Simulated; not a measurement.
# KPF6: valence-band photoemission, part 2 of 2

Aim: the valence spectrum of KPF6 from He I to hard X-rays, and which orbitals make each feature.

DFT, LDA, plane-wave PAW, default files, scalar-relativistic.

So far. Step 2 (The base run): At this level the gap is 7.33 eV on the path.

**3. A coarser DOS mesh**

A coarser mesh is cheaper; this run shows what it does to the DOS.

File input.yaml:

```yaml
crystal:
  lattice:
    - [2.5733843991, 1.4857441756, 4.6700258133]
    - [-2.5733843991, 1.4857441756, 4.6700258133]
    - [0.0, -2.9714883511, 4.6700258133]
  atoms:
    - { symbol: K, position: [0.5, 0.5, 0.5] }
    - { symbol: P, position: [0.0, 0.0, 0.0] }
    - { symbol: F, position: [0.08133798, 0.63705472, 0.08133798] }
    - { symbol: F, position: [0.08133798, 0.08133798, 0.63705472] }
    - { symbol: F, position: [0.63705472, 0.08133798, 0.08133798] }
    - { symbol: F, position: [0.36294528, 0.91866202, 0.91866202] }
    - { symbol: F, position: [0.91866202, 0.91866202, 0.36294528] }
    - { symbol: F, position: [0.91866202, 0.36294528, 0.91866202] }
kpoints:
  mp_grid: { grid: [6, 6, 6] }
scf:
  occupations: { method: fermi_dirac, width: 0.02 }
  n_extra_bands: 20
hamiltonian:
  xc: lda
  pseudopotentials: { kind: paw }
output:
  forces: true
  stress: true
  dos:
    projected: true
    de: 0.05
    e_range: [-30, 12]
    nscf_kmesh: { grid: [4, 4, 4] }
```

Launch:

```sh
dft run input.yaml --threads 2 --pin off --max-ram 4096MiB --backend cpu --events-out ev --progress --plain --runs-dir out
```

Numbers of over 12 decimals in the logs are rounded to 6 here.

Output:

```text
[...]
Crystal: 8 atoms, lattice volume = 107.132 Å³
Basis set: ecut = 420 eV, 2097 PW (Γ)
Bands: 48, of which v1, the nominal top of the filled ones, is band 28 counted from 1 (27 counted from 0)
Symmetry: 12 space group operations
[...]
k-points: 32 of 216
[...]
SCF iter   1: F=—  HF=-6990.801090 eV  |F-HF|=—  |Δ(HF+E_count)|=         —  Δρ=1.71e-2  dr2=2.10e-1  ethr=1.77e-3  ⟨swp⟩=7.9  Hψ=9021  notcnv=0  defer=92
[...]
SCF iter   6: F=-6990.731696 eV  HF=-6990.731696 eV  |F-HF|=3.78e-10  |Δ(HF+E_count)|=   6.79e-7  Δρ=6.54e-6  dr2=5.48e-8  ethr=1.79e-10  ⟨swp⟩=12.6  Hψ=9359  notcnv=0
SCF 1 converged in 6 iterations: F = -6990.731696 eV  dr2 = 5.48e-8
[...]
NSCF: frozen V_eff on 13 k-points
SCF converged after 6 iterations
Free energy (F): -6990.731696 eV
[...]
Internal energy: -6990.731696 eV  (E = F + TS)
E sigma→0 (E₀):  -6990.731696 eV
Fermi energy:    3.960557 eV
[...]
--- Forces (eV/Å), atoms counted from 1 ---
  atom   1  K      0.00000000     0.00000000    -0.00000000
  atom   2  P     -0.00000000     0.00000000     0.00000000
  atom   3  F     -0.12630335     0.07292128     0.09293388
  atom   4  F     -0.00000000    -0.14584255     0.09293388
  atom   5  F      0.12630335     0.07292128     0.09293388
  atom   6  F     -0.12630335    -0.07292128    -0.09293388
  atom   7  F      0.00000000     0.14584255    -0.09293388
  atom   8  F      0.12630335    -0.07292128    -0.09293388
  max |Σ_I F_I| component: 0.00e0 eV/Å
--- Stress (GPa, compression-positive) ---
       -2.477130       0.000000      -0.000000
        0.000000      -2.477130       0.000000
       -0.000000       0.000000      -2.197167
  P = ⅓ Tr σ = -2.3838 GPa (-23.838 kbar)
--- Band table (eV; the first three rows and the last of 32) ---
  k-point 0: bands = [... 24 lower, -0.6632, 0.0743, 0.0743, 0.1720, 7.5979, 10.3853, 12.1624, 12.2368, ... 16 higher]
  k-point 1: bands = [... 24 lower, -0.6797, 0.0301, 0.0544, 0.1287, 7.9653, 10.4748, 11.9072, 12.1222, ... 16 higher]
  k-point 2: bands = [... 24 lower, -0.6734, -0.0701, -0.0327, 0.1104, 8.8692, 10.5800, 11.5225, 12.0727, ... 16 higher]
  k-point 31: bands = [... 24 lower, -0.6963, 0.1017, 0.2714, 0.2714, 9.2146, 10.3207, 11.1555, 11.2712, ... 16 higher]
```

Elapsed: 6.9 s, on 2 threads of Arm Neoverse V1, shared host; peak memory 0.42 GiB; 13 s of CPU time.

**4. Another volume**

A changed volume shows how band widths and levels follow the bond length.

The cell differs from the one that the last finished run ended in (a 5.535 → 5.384 Å, b 5.535 → 5.384 Å, c 5.535 → 5.384 Å).

input.yaml, as its differences from that of step 3:

```diff
@@ -2,5 +2,5 @@
   lattice:
-    - [2.5733843991, 1.4857441756, 4.6700258133]
-    - [-2.5733843991, 1.4857441756, 4.6700258133]
-    - [0.0, -2.9714883511, 4.6700258133]
+    - [2.5028449121, 1.4450181838, 4.5420149242]
+    - [-2.5028449121, 1.4450181838, 4.5420149242]
+    - [0.0, -2.8900363675, 4.5420149242]
   atoms:
@@ -16,2 +16,8 @@
   mp_grid: { grid: [6, 6, 6] }
+  band_path:
+    path:
+      - [[0.0, 0.0, 0.0], [0.5, 0.5, 0.5], [0.765856, 0.234144, 0.5]]
+      - [[0.5, -0.234144, 0.234144], [0.5, 0.0, 0.0], [0.0, 0.0, 0.0], [0.367072, -0.367072, 0.0]]
+      - [[0.632928, 0.0, 0.367072], [0.5, 0.0, 0.5], [0.0, 0.0, 0.0]]
+    npoints: 12
 scf:
@@ -29,2 +35,3 @@
     e_range: [-30, 12]
-    nscf_kmesh: { grid: [4, 4, 4] }
+    nscf_kmesh: { grid: [10, 10, 10] }
+  fatbands: true
```

Output:

```text
[...]
Crystal: 8 atoms, lattice volume = 98.561 Å³
Basis set: ecut = 420 eV, 1911 PW (Γ)
Bands: 48, of which v1, the nominal top of the filled ones, is band 28 counted from 1 (27 counted from 0)
Symmetry: 12 space group operations
[...]
k-points: 32 of 216
[...]
SCF iter   1: F=—  HF=-6990.684019 eV  |F-HF|=—  |Δ(HF+E_count)|=         —  Δρ=1.77e-2  dr2=2.07e-1  ethr=1.77e-3  ⟨swp⟩=8.2  Hψ=9305  notcnv=0  defer=89
[...]
SCF iter   6: F=-6990.615300 eV  HF=-6990.615300 eV  |F-HF|=4.65e-9  |Δ(HF+E_count)|=   6.40e-7  Δρ=6.50e-6  dr2=5.24e-8  ethr=1.79e-10  ⟨swp⟩=13.1  Hψ=9162  notcnv=0
SCF 1 converged in 6 iterations: F = -6990.615300 eV  dr2 = 5.24e-8
[...]
SCF converged after 6 iterations
Free energy (F): -6990.615300 eV
[...]
Internal energy: -6990.615300 eV  (E = F + TS)
E sigma→0 (E₀):  -6990.615300 eV
Fermi energy:    5.124994 eV
[...]
--- Forces (eV/Å), atoms counted from 1 ---
  atom   1  K      0.00000000     0.00000000     0.00000000
  atom   2  P      0.00000000     0.00000000     0.00000000
  atom   3  F      1.08558109    -0.62676054    -0.87193222
  atom   4  F     -0.00000000     1.25352107    -0.87193222
  atom   5  F     -1.08558109    -0.62676054    -0.87193222
  atom   6  F      1.08558109     0.62676054     0.87193222
  atom   7  F      0.00000000    -1.25352107     0.87193222
  atom   8  F     -1.08558109     0.62676054     0.87193222
  max |Σ_I F_I| component: 1.11e-16 eV/Å
--- Stress (GPa, compression-positive) ---
        7.384419       0.000000      -0.000000
        0.000000       7.384419       0.000000
       -0.000000       0.000000       7.564759
  P = ⅓ Tr σ = 7.4445 GPa (74.445 kbar)
--- Band table (eV; the first three rows and the last of 32) ---
  k-point 0: bands = [... 24 lower, 0.0769, 0.8966, 0.8966, 1.0140, 9.0795, 11.7806, 13.2589, 13.2589, ... 16 higher]
  k-point 1: bands = [... 24 lower, 0.0546, 0.8443, 0.8738, 0.9635, 9.4821, 11.8919, 12.9678, 13.3515, ... 16 higher]
  k-point 2: bands = [... 24 lower, 0.0572, 0.7328, 0.7706, 0.9405, 10.4903, 12.0826, 12.5795, 13.4247, ... 16 higher]
  k-point 31: bands = [... 24 lower, 0.0494, 0.9314, 1.1227, 1.1227, 11.2056, 11.6950, 12.0471, 12.6339, ... 16 higher]
```

Run time: 26 s. Hardware: 2 threads; peak memory 0.49 GiB.

Numbers from this step:

```
free energy                                    : -6990.6153 eV
Fermi energy                                   : 5.125 eV
pressure                                       : 7.445 GPa
gap on the k-mesh                              : 7.957 eV
share of occupied states in no projected shell : 0.0083 of the occupied states in the window
gap on the path                                : 7.957 eV
least direct gap on the path                   : 8.066 eV
```

Electronic bands along the path, in eV, zero at the valence-band maximum; v1 is the highest filled band, c1 the lowest empty one:

| point | v4 | v3 | v2 | v1 |
| --- | --- | --- | --- | --- |
| Γ | -1.05 | -0.23 | -0.23 | -0.11 |
| halfway | -1.06 | -0.15 | -0.11 | -0.11 |
| T | -1.07 | -0.19 | 0.00 | 0.00 |
| halfway | -1.16 | -0.32 | -0.15 | -0.03 |
| H2 | -1.31 | -0.48 | -0.35 | -0.15 |
| jump to H0 | -1.31 | -0.48 | -0.35 | -0.15 |
| halfway | -1.25 | -0.48 | -0.30 | -0.29 |
| L | -1.05 | -0.49 | -0.38 | -0.18 |
| halfway | -1.07 | -0.32 | -0.31 | -0.18 |
| Γ | -1.05 | -0.23 | -0.23 | -0.11 |
| halfway | -1.18 | -0.42 | -0.27 | -0.24 |
| S0 | -1.24 | -0.49 | -0.42 | -0.16 |
| jump to S2 | -1.24 | -0.49 | -0.42 | -0.16 |
| halfway | -1.19 | -0.50 | -0.47 | -0.07 |
| F | -1.08 | -0.50 | -0.50 | -0.03 |
| halfway | -1.08 | -0.36 | -0.30 | -0.11 |
| Γ | -1.05 | -0.23 | -0.23 | -0.11 |

Of the projections kept (K p, P s, P p, F s, F p, not projected), the largest for each band there; the rest of the weight can lie on other orbitals:

| point | v4 | v3 | v2 | v1 |
| --- | --- | --- | --- | --- |
| Γ | F p 0.99 | F p 1.00 | F p 1.00 | F p 1.00 |
| T | F p 0.99 | F p 1.00 | F p 1.00 | F p 1.00 |
| H2 | F p 0.99 | F p 1.00 | F p 1.00 | F p 1.00 |
| H0 | F p 0.99 | F p 1.00 | F p 1.00 | F p 1.00 |
| L | F p 1.00 | F p 1.00 | F p 1.00 | F p 1.00 |
| Γ | F p 0.99 | F p 1.00 | F p 1.00 | F p 1.00 |

Simulated valence spectra by photon energy, shown to 13 eV, since a deeper line would dwarf them at some energies; the 100 % can be that line's tail at the edge; this run's widths, added to any smearing of the DOS itself: Gaussian 0.35 eV, Lorentzian 0.1 eV plus 0.05 an eV of depth. Intensity against binding energy, zero at the valence-band maximum; values in % of the maximum within 13 eV:

| binding energy (eV) | 150 eV | 1486.7 eV | 8047.8 eV |
| --- | --- | --- | --- |
| -1.0 | 1.31 | 0.706 | 0.691 |
| -0.5 | 2.96 | 1.29 | 0.951 |
| 0.0 | 39.4 | 13.8 | 5.83 |
| 0.5 | 53.1 | 18.5 | 7.73 |
| 1.0 | 43.5 | 15.3 | 6.63 |
| 1.5 | 97.8 | 34.3 | 14.7 |
| 2.0 | 37.8 | 14.0 | 7.34 |
| 2.5 | 19.3 | 7.83 | 5.02 |
| 3.0 | 38.4 | 15.1 | 9.17 |
| 3.5 | 34.5 | 13.1 | 7.00 |
| 4.0 | 49.5 | 18.4 | 9.31 |
| 4.5 | 11.2 | 5.67 | 4.91 |
| 5.0 | 13.0 | 9.75 | 12.0 |
| 5.5 | 41.6 | 32.1 | 40.8 |
| 6.0 | 23.0 | 17.9 | 22.5 |
| 6.5 | 5.64 | 5.74 | 7.37 |
| 7.0 | 3.96 | 5.73 | 7.65 |
| 7.5 | 6.75 | 11.8 | 17.1 |
| 8.0 | 18.0 | 32.9 | 49.7 |
| 8.5 | 24.4 | 55.0 | 61.5 |
| 9.0 | 38.0 | 92.3 | 92.2 |
| 9.5 | 10.6 | 25.3 | 26.1 |
| 10.0 | 3.67 | 8.50 | 9.39 |
| 10.5 | 1.97 | 4.47 | 5.36 |
| 11.0 | 1.30 | 2.96 | 3.87 |
| 11.5 | 0.975 | 2.25 | 3.21 |
| 12.0 | 0.795 | 1.88 | 2.91 |
| 12.5 | 0.690 | 1.70 | 2.81 |

Maxima picked by a test of local sharpness, so broad peaks and shoulders can be missing; peaks within 0.45 eV of a curve's cut are left out. Valence peaks, by row:

| photon energy (eV) | binding energy (eV) | height (% of the maximum within 13 eV) | main shell | its share (%) |
| --- | --- | --- | --- | --- |
| 150 | 24.14 | 9.904 | F 2s | 70.2 |
| 150 | 21.54 | 27.62 | F 2s | 91.57 |
| 150 | 20.64 | 24.41 | F 2s | 96.09 |
| 150 | 8.887 | 41.14 | K 3p | 88.36 |
| 150 | 5.587 | 43.74 | F 2p | 83.53 |
| 150 | 3.837 | 56.13 | F 2p | 99.02 |
| 150 | 2.937 | 38.86 | F 2p | 98.13 |
| 150 | 1.437 | 100 | F 2p | 99.65 |
| 150 | 0.2871 | 75.53 | F 2p | 99.78 |
| 1487 | 25.04 | 47.85 | K 3s | 76.34 |
| 1487 | 21.54 | 92.82 | F 2s | 95.95 |
| 1487 | 20.64 | 84.37 | F 2s | 97.91 |
| 1487 | 8.887 | 100 | K 3p | 94.31 |
| 1487 | 5.587 | 33.56 | F 2s | 52.89 |
| 1487 | 3.837 | 20.59 | F 2p | 91.84 |
| 1487 | 2.937 | 15.37 | F 2p | 84.43 |
| 1487 | 1.437 | 34.99 | F 2p | 96.91 |
| 1487 | 0.2871 | 26.18 | F 2p | 97.97 |
| 8048 | 25.09 | 174.3 | K 3s | 87.32 |
| 8048 | 21.54 | 182.2 | F 2s | 95.71 |
| 8048 | 20.64 | 166.3 | F 2s | 97.27 |
| 8048 | 8.887 | 100 | K 3p | 89.26 |
| 8048 | 8.137 | 53.08 | F 2s | 41.51 |
| 8048 | 5.587 | 42.5 | F 2s | 81.78 |
| 8048 | 3.837 | 10.11 | F 2p | 70.95 |
| 8048 | 2.937 | 9.361 | F 2p | 52.55 |
| 8048 | 1.487 | 14.88 | F 2p | 85.7 |
| 8048 | 0.2871 | 10.69 | F 2p | 90.94 |

Spectra as before, but with a recipe of its own (widths, and in some runs the light), which changes peak heights and what is resolved: Gaussian 0.35 eV, Lorentzian 0.1 eV plus 0.05 times the binding energy, unpolarised light, analyser at 54.7°, Fermi edge at 77 K; some photon energies differ too.

Side by side:

| quantity | this run | base run | difference |
| --- | --- | --- | --- |
| gap on the path (eV) | 7.9568 | 7.3265 | 0.630 |
| least direct gap on the path (eV) | 8.0655 | 7.4259 | 0.640 |
| gap on the k-mesh (eV) | 7.9568 | 7.3265 | 0.630 |

One result that differs is the least direct gap on the path, 8.07 eV against 7.43 eV.

**5. Other settings: basis.ecutwfc = "33.1 Ry"**

This step: DFT, LDA, plane-wave PAW, default files, scalar-relativistic; changed: basis.ecutwfc = "33.1 Ry".

Some settings are changed to see whether the read-outs move.

input.yaml, as its differences from that of step 4:

```diff
@@ -2,5 +2,5 @@
   lattice:
-    - [2.5028449121, 1.4450181838, 4.5420149242]
-    - [-2.5028449121, 1.4450181838, 4.5420149242]
-    - [0.0, -2.8900363675, 4.5420149242]
+    - [2.5733843991, 1.4857441756, 4.6700258133]
+    - [-2.5733843991, 1.4857441756, 4.6700258133]
+    - [0.0, -2.9714883511, 4.6700258133]
   atoms:
@@ -16,8 +16,2 @@
   mp_grid: { grid: [6, 6, 6] }
-  band_path:
-    path:
-      - [[0.0, 0.0, 0.0], [0.5, 0.5, 0.5], [0.765856, 0.234144, 0.5]]
-      - [[0.5, -0.234144, 0.234144], [0.5, 0.0, 0.0], [0.0, 0.0, 0.0], [0.367072, -0.367072, 0.0]]
-      - [[0.632928, 0.0, 0.367072], [0.5, 0.0, 0.5], [0.0, 0.0, 0.0]]
-    npoints: 12
 scf:
@@ -36,2 +30,3 @@
     nscf_kmesh: { grid: [10, 10, 10] }
-  fatbands: true
+basis:
+  ecutwfc: "33.1 Ry"
```

Output:

```text
[...]
Crystal: 8 atoms, lattice volume = 107.132 Å³
Basis set: ecut = 450.348442 eV, 2303 PW (Γ)
Bands: 48, of which v1, the nominal top of the filled ones, is band 28 counted from 1 (27 counted from 0)
Symmetry: 12 space group operations
[...]
k-points: 32 of 216
[...]
SCF iter   1: F=—  HF=-6990.834750 eV  |F-HF|=—  |Δ(HF+E_count)|=         —  Δρ=1.68e-2  dr2=2.06e-1  ethr=1.77e-3  ⟨swp⟩=7.9  Hψ=9059  notcnv=0  defer=80
[...]
SCF iter   6: F=-6990.767106 eV  HF=-6990.767106 eV  |F-HF|=7.76e-9  |Δ(HF+E_count)|=   5.49e-7  Δρ=6.91e-6  dr2=6.45e-8  ethr=1.79e-10  ⟨swp⟩=12.5  Hψ=9449  notcnv=0
SCF 1 converged in 6 iterations: F = -6990.767106 eV  dr2 = 6.45e-8
[...]
SCF converged after 6 iterations
Free energy (F): -6990.767106 eV
[...]
Internal energy: -6990.767106 eV  (E = F + TS)
E sigma→0 (E₀):  -6990.767106 eV
Fermi energy:    3.962094 eV
[...]
--- Forces (eV/Å), atoms counted from 1 ---
  atom   1  K      0.00000000    -0.00000000    -0.00000000
  atom   2  P     -0.00000000     0.00000000     0.00000000
  atom   3  F     -0.12214748     0.07052188     0.08947427
  atom   4  F     -0.00000000    -0.14104376     0.08947427
  atom   5  F      0.12214748     0.07052188     0.08947427
  atom   6  F     -0.12214748    -0.07052188    -0.08947427
  atom   7  F      0.00000000     0.14104376    -0.08947427
  atom   8  F      0.12214748    -0.07052188    -0.08947427
  max |Σ_I F_I| component: 5.55e-17 eV/Å
--- Stress (GPa, compression-positive) ---
       -2.443768       0.000000      -0.000000
        0.000000      -2.443768       0.000000
       -0.000000       0.000000      -2.165324
  P = ⅓ Tr σ = -2.3510 GPa (-23.510 kbar)
--- Band table (eV; the first three rows and the last of 32) ---
  k-point 0: bands = [... 24 lower, -0.6615, 0.0760, 0.0760, 0.1739, 7.5992, 10.3859, 12.1628, 12.2372, ... 16 higher]
  k-point 1: bands = [... 24 lower, -0.6781, 0.0318, 0.0561, 0.1305, 7.9667, 10.4755, 11.9077, 12.1228, ... 16 higher]
  k-point 2: bands = [... 24 lower, -0.6721, -0.0687, -0.0314, 0.1121, 8.8708, 10.5808, 11.5229, 12.0732, ... 16 higher]
  k-point 31: bands = [... 24 lower, -0.6944, 0.1034, 0.2731, 0.2731, 9.2170, 10.3216, 11.1557, 11.2716, ... 16 higher]
```

It took 21 s on 2 threads; peak memory 0.54 GiB.

Numbers from this step:

```
free energy                                    : -6990.7671 eV
Fermi energy                                   : 3.962 eV
pressure                                       : -2.351 GPa
gap on the k-mesh                              : 7.326 eV
share of occupied states in no projected shell : 0.008 of the occupied states in the window
```

Simulated valence spectra by photon energy, shown to 13 eV, since a deeper line would dwarf them at some energies; the 100 % can be that line's tail at the edge; this run's widths, added to any smearing of the DOS itself: Gaussian 0.1 eV, Lorentzian 0.2 eV. Intensity against binding energy, zero at the valence-band maximum; values in % of the maximum within 13 eV:

| binding energy (eV) | 60 eV | 900 eV | 1486.7 eV | 5414.7 eV |
| --- | --- | --- | --- | --- |
| -1.0 | 1.54 | 0.332 | 0.245 | 0.153 |
| -0.5 | 3.65 | 0.751 | 0.539 | 0.301 |
| 0.0 | 35.6 | 7.03 | 4.94 | 2.45 |
| 0.5 | 36.9 | 7.29 | 5.13 | 2.55 |
| 1.0 | 64.2 | 12.7 | 8.93 | 4.46 |
| 1.5 | 82.0 | 16.4 | 11.6 | 6.04 |
| 2.0 | 12.7 | 2.64 | 1.91 | 1.13 |
| 2.5 | 30.3 | 6.46 | 4.77 | 3.06 |
| 3.0 | 32.8 | 6.84 | 4.97 | 2.97 |
| 3.5 | 64.5 | 13.0 | 9.21 | 4.86 |
| 4.0 | 6.46 | 1.48 | 1.13 | 0.805 |
| 4.5 | 3.66 | 1.16 | 0.994 | 1.03 |
| 5.0 | 21.6 | 8.33 | 7.59 | 9.03 |
| 5.5 | 40.3 | 14.9 | 13.4 | 15.7 |
| 6.0 | 3.16 | 1.28 | 1.17 | 1.36 |
| 6.5 | 1.29 | 0.698 | 0.664 | 0.792 |
| 7.0 | 0.983 | 0.784 | 0.781 | 0.991 |
| 7.5 | 1.62 | 1.69 | 1.76 | 2.51 |
| 8.0 | 18.0 | 17.0 | 18.4 | 30.4 |
| 8.5 | 3.63 | 8.93 | 9.08 | 10.4 |
| 9.0 | 15.4 | 74.7 | 74.7 | 74.9 |
| 9.5 | 1.04 | 3.84 | 3.84 | 3.96 |
| 10.0 | 0.435 | 1.18 | 1.18 | 1.26 |
| 10.5 | 0.276 | 0.594 | 0.597 | 0.662 |
| 11.0 | 0.205 | 0.374 | 0.378 | 0.436 |
| 11.5 | 0.165 | 0.268 | 0.273 | 0.329 |
| 12.0 | 0.139 | 0.211 | 0.216 | 0.273 |
| 12.5 | 0.121 | 0.177 | 0.183 | 0.243 |

Spectra as before, but with a recipe of its own (widths, and in some runs the light), which changes peak heights and what is resolved: Gaussian 0.1 eV, Lorentzian 0.2 eV plus 0 times the binding energy, unpolarised light, analyser at 60°, Fermi edge at 20 K; some photon energies differ too.

Side by side:

| quantity | this run | base run | difference |
| --- | --- | --- | --- |
| gap on the k-mesh (eV) | 7.3260 | 7.3265 | -4.7e-4 |

The gap on the k-mesh moves by 0.00 eV at most against the base run, so this change doesn't matter for them.

**6. Another try**

In this try the input is made faulty on purpose, to show what that does.

This step: DFT, LDA, plane-wave PAW, default files, scalar-relativistic; changed: scf.max_iter = [1, 2].

input.yaml, as its differences from that of step 5:

```diff
@@ -19,2 +19,3 @@
   n_extra_bands: 20
+  max_iter: [1, 2]
 hamiltonian:
@@ -30,3 +31 @@
     nscf_kmesh: { grid: [10, 10, 10] }
-basis:
-  ecutwfc: "33.1 Ry"
```

Output:

```text
Error: YAML parse error: error: line 20 column 13: expected string scalar
  --> <input>:20:13
   |
18 |   occupations: { method: fermi_dirac, width: 0.02 }
19 |   n_extra_bands: 20
20 |   max_iter: [1, 2]
   |             ^ expected string scalar
21 | hamiltonian:
22 |   xc: lda
   |
```

It took 0.02 s on 2 threads; peak memory 0.021 GiB.

The input was rejected at the start.

The program's message: “Error: YAML parse error: error: line 20 column 13: expected string scalar”

The change that led to it: scf.max_iter = [1, 2].

**7. Results**

```
least gap on the mesh and the path                           : 7.33 eV
strongest listed peak within 13 eV of the zero, at 1486.7 eV : 8.9 eV binding, mostly K 3p
LDA (27 s on 2 threads)                                      : gap 7.33 eV, highest Al Kα peak within 13 eV at 8.9 eV (K 3p)
coarse-dos (6.9 s on 2 threads)                              : gap 7.33 eV on a coarse mesh, an upper bound, highest Al Kα peak within 13 eV at 8.9 eV (K 3p)
volume × 0.92 (26 s on 2 threads)                            : gap 7.96 eV, highest Al Kα peak within 13 eV at 8.9 eV (K 3p)
other settings (21 s on 2 threads)                           : gap 7.33 eV, highest Al Kα peak within 13 eV at 8.9 eV (K 3p)
```

**Reading.** KPF6 is an insulator or semiconductor at the base level (gap 7.33 eV), and its valence spectrum changes with photon energy as the shells' cross sections do. At 1486.7 eV the valence spectrum has its highest listed peaks within 13 eV at 1.3 eV (F 2p), 5.3 eV (F 2s), 8.0 eV (mixed, F 2s leading) and 8.9 eV (K 3p). The shell named is the one with most of the intensity, cross sections included, not always the one with most states there. In the main run, from 1486.7 eV towards hard X-rays the K 3s share grows by 16 points, as its cross section falls more slowly with photon energy than those of the shells it gains on. With coarser mesh for the DOS, the gap stays within 0.02 eV. With volume scaled by 0.92, the gap on the path moves from 7.33 to 7.96 eV. At 100 eV the area is led by F 2p (75 %), at 9251.7 eV by F 2s (57 %), since cross sections fall faster with photon energy for shells of higher angular momentum. Kohn–Sham levels aren't quasiparticle energies, so peak positions are approximate. Each run has its own recipe for the spectra (widths, photon energies, in some runs the light), so peak heights and places can differ between runs for that reason too. The structure comes from a computed Materials Project entry, not from a measurement. Semilocal Kohn–Sham gaps are too small as a rule.

[Logs are printed without paths, hosts, clocks, repeated set-up lines and the standing remarks that a program may print on its own settings, such as how far it seeks lower states.]

[Hosts, paths, dates, database ids (printed as entryN), source tags and the programs' standing remarks are cut or masked in the printed files.]

[Maps of the electrostatic potential energy from the program leave out the sawtooth potential of an applied field or a dipole correction, so their vacuum need not be flat; work functions include it.]

[Peak lists hold at most the 14 tallest peaks of each spectrum; further lines can be left out.]
